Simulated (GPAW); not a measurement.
# Cost against accuracy in the optics of TlCl, part 2 of 2

How far do the settings move the optical read-outs of TlCl? The cell comes from an older database entry, whose edges can differ from later determinations, mostly by under a per cent.

GPAW 26.7.0; DFT, LDA, plane-wave PAW (GPAW data sets), scalar-relativistic, RPA, optical limit.

So far, electronic dielectric constant ε∞, mean over x, y and z (by symmetry where fewer were run): step 4 (dielectric function, RPA) 5.37.

The database entry behind the starting cell differs from later determinations by our own check (0.1 to 0.3 % short, probably kX units), so it need not match the best structure at ambient conditions.

## 8. Local-field cutoff, 130 eV

Local fields come from the short-wavelength part of the response; the cutoff sets how many plane waves describe it.

This step: DFT, LDA, plane-wave PAW (GPAW data sets), scalar-relativistic, RPA, optical limit (GPAW 26.7.0).

Input file df.py:

```python
from gpaw.response.df import DielectricFunction

df = DielectricFunction('full.gpw', frequencies={'type': 'nonlinear', 'domega0': 0.03, 'omega2': 8},
                        ecut=130,
                        eta=0.1,
                        nbands=39,
                        txt='df.txt')
for direction in ['x']:
    df.get_dielectric_function(xc='RPA', direction=direction, filename=f'df_{direction}.csv')
```

Started as:

```console
$ OMP_NUM_THREADS=1 python df.py
```

Numbers of over 12 decimals in the logs are rounded to 6 here.

Log:

```text
Using integrator: PointIntegrator
NonLinearFrequencyDescriptor(from 0.000 to 49.845 eV, 465 points)
Nonperiodic BCs:  [False False False]
Using integrator: PointIntegrator
NonLinearFrequencyDescriptor(from 0.000 to 49.845 eV, 465 points)
Nonperiodic BCs:  [False False False]

Calculating chi0 body with:
    Ground state adapter containing:
    Number of spins: 1
    Number of kpoints: 1000
    Number of irreducible kpoints: 56
    Number of completely occupied states: 10
    Number of partially occupied states: 10

    Linear response parametrization:
    q_c: [0.0, 0.0, 0.0]
[...]
Calculating chi0 optical extensions with:
    Ground state adapter containing:
    Number of spins: 1
    Number of kpoints: 1000
    Number of irreducible kpoints: 56
    Number of completely occupied states: 10
    Number of partially occupied states: 10

    Linear response parametrization:
    Number of frequency points: 465
    Planewave cutoff: 130.0
    Number of bands: 39
    Number of planewaves: 179
    Broadening (eta): 0.1
Integrating chi0 head and wings.

Symmetries of q_c:
    Direct symmetries (Uq -> q): 48
    Indirect symmetries (TUq -> q): 0
In total 48 allowed symmetries.

56 groups of equivalent kpoints. 94.400000% reduction.

Integral kind: spectral function wings
```

Run time: 17 s. Hardware: 1 thread of Arm Neoverse V1, shared host; peak memory 0.89 GiB.

Read-outs, printed or worked out from the files:

* electronic dielectric constant ε∞, mean over x, y and z (by symmetry where fewer were run): 5.330
* main peak of Im epsilon, first axis: 4.918 eV
* centre of weight of the strongest loss peak in the window: 18.02 eV

The Im ε has structure finer than the step of the table below, so its rows give means over 1 eV, whole bins alone (the curve runs from 0 to 25.0 eV). Peaks (eV: height): base run 4.9: 12.1; local-field cutoff, 130 eV 4.9: 12.1.

The runs together. Im ε against photon energy; means over each step:

```
photon energy (eV)  base run  local-field cutoff, 130 eV
                 1    0.0586                      0.0573
                 2     0.585                       0.568
                 3      1.91                        1.83
                 4      4.98                        4.81
                 5      9.03                        9.08
                 6      5.06                        5.13
                 7      3.08                        3.12
                 8      2.58                        2.61
                 9      1.35                        1.34
                10      1.77                        1.69
                11      1.40                        1.43
                12     0.995                        1.04
                13      1.24                        1.18
                14      1.21                        1.16
                15      1.08                        1.06
                16      1.03                        1.03
                17     0.959                        1.03
                18     0.455                       0.474
                19     0.485                       0.484
                20     0.433                       0.428
                21     0.485                       0.483
                22     0.374                       0.369
                23     0.364                       0.349
                24     0.491                       0.456
```

ε∞ goes from 5.37 to 5.33, the main peak hardly moves (4.910 to 4.918 eV) and the centre of weight of the strongest loss peak goes from 17.8 to 18.0 eV, at about the same cost with the bands' step included (this step alone took 17 s, against 8.3 s).

## 9. Cost and result

Missteps, static runs and runs along another axis are left out of this table.

Times include the step that made the bands; memory is that of the last step alone.

Times are for 1 thread of Arm Neoverse V1, shared host. Results by setting:

```
no.                                                 run  electronic dielectric constant ε∞, mean over x, y and z (by symmetry where fewer were run)  main peak of Im epsilon, first axis (eV)  time  memory (GiB)
  1                            dielectric function, RPA                                                                                       5.367                                     4.910  73 s          0.24
  2                                         ALDA kernel                                                                                       5.593                                     4.896  75 s          0.63
  3  long-range kernel, α = 0.5 with scissors of 1.5 eV                                                                                       5.001                                     6.308  73 s          0.24
  4                          local-field cutoff, 130 eV                                                                                       5.330                                     4.918  82 s          0.89
```

## 10. Outcome

| Property | Result |
| --- | --- |
| electronic dielectric constant ε∞, mean over x, y and z (by symmetry where fewer were run) (RPA) | 5.37 |
| main peak of Im epsilon, first axis | 4.91 eV |
| centre of weight of the strongest loss peak in the window, first axis | 17.8 eV |

ε∞, missteps apart, moves most in “long-range kernel, α = 0.5 with scissors of 1.5 eV” (-7 %) and “ALDA kernel” (+4 %). It changes by under 1 % in “local-field cutoff, 130 eV”. On the mesh the gap is 1.82 eV and the least direct gap 1.82 eV. Across the runs of step 9 the electronic dielectric constant ε∞, mean over x, y and z (by symmetry where fewer were run) runs from 5.00 (long-range kernel, α = 0.5 with scissors of 1.5 eV) to 5.59 (ALDA kernel). In the base spectrum excitons and phonon-assisted transitions are missing; LDA gaps are as a rule too small, which pulls the onset down and ε∞ up, while the missing spin-orbit coupling works the other way with such heavy atoms. Long-range and bootstrap kernels model the attraction of electron and hole only roughly. Spin-orbit coupling is left out although heavy atoms are present. The sum runs over mesh points, so small or evenly spaced maxima can still be ripples of the mesh.

[Machine, clock and banner lines and Python warnings are left out of the logs.]

[Logs are printed without paths, hosts, clocks, repeated set-up lines and the standing remarks that a program may print on its own settings, such as how far it seeks lower states.]

[Hosts, paths, dates, database ids (printed as entryN), source tags and the programs' standing remarks are cut or masked in the printed files.]
